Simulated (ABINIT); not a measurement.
LiHF2 (R-3m), treated twice.

```xyz
4
Lattice="1.4670 0.8470 4.3667 -1.4670 0.8470 4.3667 0.0000 -1.6939 4.3667" Properties=species:S:1:pos:R:3 pbc="T T T"
Li    0.0000    0.0000    0.0000
H     0.0000    0.0000    6.5500
F     0.0000    0.0000    5.4143
F     0.0000    0.0000    7.6858
```

The cell and positions are those that the Materials Project relaxed with its own functionals (PBE, PBE+U or r2SCAN), kept fixed.

The first (ABINIT, G0W0 on LDA, norm-conserving files, 4×4×4 mesh, 30 bands, screening to 106.1 eV, Godby-Needs plasmon pole) moved the gap on the mesh from 8.10 eV to 13.01 eV.

What gap does the second give (ABINIT, evGW0 on LDA, norm-conserving files, 4×4×4 mesh, 30 bands, screening to 106.1 eV, Godby-Needs plasmon pole, carried to self-consistency)?

13.65 eV, that is +0.64 eV from the first. Updating the levels in G widens the gap a little.

Wall times in the study that this comes from, which may hold more runs than are used here (ABINIT, LDA, LiHF2, 4 atoms, cutoff 36 Ha), all on 4 MPI ranks of Intel Xeon Platinum 8488C (Sapphire Rapids), shared host:

| run | k-mesh | bands | screening cutoff | frequencies | runs | wall time |
| --- | --- | --- | --- | --- | --- | --- |
| SCF | 8×8×8 | – | – | – | 1 | 25 s |
| states at fixed density | 4×4×4 | 34 | – | – | 1 | 6.5 s |
| screening | 4×4×4 | 30 | 3.9 Ha | plasmon pole | 1 | 11 s |
| G0W0 self-energy | 4×4×4 | 30 | 3.9 Ha | plasmon pole | 1 | 3.1 s |
| evGW0 self-energy, one cycle | 4×4×4 | 30 | 3.9 Ha | plasmon pole | 3 | 54 to 55 s each |

Each time is that of one step. Some steps read the files of earlier runs, which need not all be listed here.

[Paths, hosts, dates, memory and timing lines, banners, echoed tables and standing remarks are left out of the program output.]

[Logs are printed without paths, hosts, clocks, repeated set-up lines and the standing remarks that a program may print on its own settings, such as how far it seeks lower states.]

[Runs of the session that timed out or met a known fault of the program may be left out.]

[Hosts, paths, dates, database ids (printed as entryN), source tags and the programs' standing remarks are cut or masked in the printed files.]

[G0W0 gaps are taken among the corrected bands and points alone; a level outside them can change the order at an edge.]

[Where the unnamed code stands beside ABINIT at settings called matched, ABINIT's density can come from a denser mesh and the files from another edition; pairs whose starting gaps differed by over 0.03 eV were left out, so agreement reads better than it is.]
